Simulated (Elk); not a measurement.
# TiAu: energy over the lowest against total spin moment, fitted and tested on a withheld row

System: TiAu, 1 Ti and 1 Au in the cell, space group Pm-3m. Cell as run: a = 3.254, b = 3.254, c = 3.254 Å, angles 90.0, 90.0, 90.0°, 2 atoms. From the study “E(M) of TiAu”.

Method: PBE; all-electron APW+lo (Elk 11.2.3 (patched build)). Settings shared by all rows: 8×8×8 k-mesh, RK_max 7, smearing width 0.136057 eV.

The table, with one value held back:

```csv
total spin moment (μB a cell),energy over the lowest (meV a cell)
0,3.38
0.159,3.07
0.317,2.08
0.476,0.82
0.634,0.14
0.66895,0.00
0.793,0.86
0.952,?
1.11,13.30
1.269,29.05
```

Fit the rows given and predict the energy over the lowest at total spin moment = 0.952 μB a cell.

**Law.** Time reversal makes the energy at fixed moment even in the moment, so it is expanded as a Landau series in M². In symbols, E = c0 + c2 M² + c4 M⁴ + c6 M⁶, with energy over the lowest in meV a cell.

**Fit.** Least squares on 9 rows gives c0 = 3.4402, c2 = -15.7949, c4 = 18.0288 and c6 = 1.0299.

```csv
total spin moment (μB a cell),computed,fit,computed − fit
0,3.38,3.440,-0.060
0.159,3.07,3.052,0.018
0.317,2.08,2.036,0.044
0.476,0.82,0.799,0.021
0.634,0.14,0.071,0.069
0.66895,0.00,0.075,-0.075
0.793,0.86,0.893,-0.033
1.11,13.30,13.275,0.025
1.269,29.05,29.059,-0.009
```

The fit has a minimum at M = 0.65 μB a cell. Its quadratic term is negative, which makes M = 0 a maximum of the fitted curve.

**Prediction.** At total spin moment = 0.952 μB a cell the law predicts 4.701 meV a cell. The computed value is 4.69 meV a cell, 0.011 below the prediction. The row lies between fitted rows, so this is an interpolation. The miss is smaller than the rms residual of the fit, 0.045.

Measured cost of this study's runs, whether or not they are used above (Elk, PBE, LAPW, spin-polarised, TiAu, 2 atoms, k-mesh 8×8×8): 10 runs, 97 s to 2.5 min each, on 2 threads of Arm Neoverse V2, shared host.

[Logs and program files are shortened in this print: banners, set-up blocks, solver, clock and traceback lines can be left out without a mark of their own.]

[Logs are printed without paths, hosts, clocks, repeated set-up lines and the standing remarks that a program may print on its own settings, such as how far it seeks lower states.]

[Hosts, paths, dates, database ids (printed as entryN), source tags and the programs' standing remarks are cut or masked in the printed files.]

[Where a cell is said to come from a database of computed structures, the database is the Materials Project.]
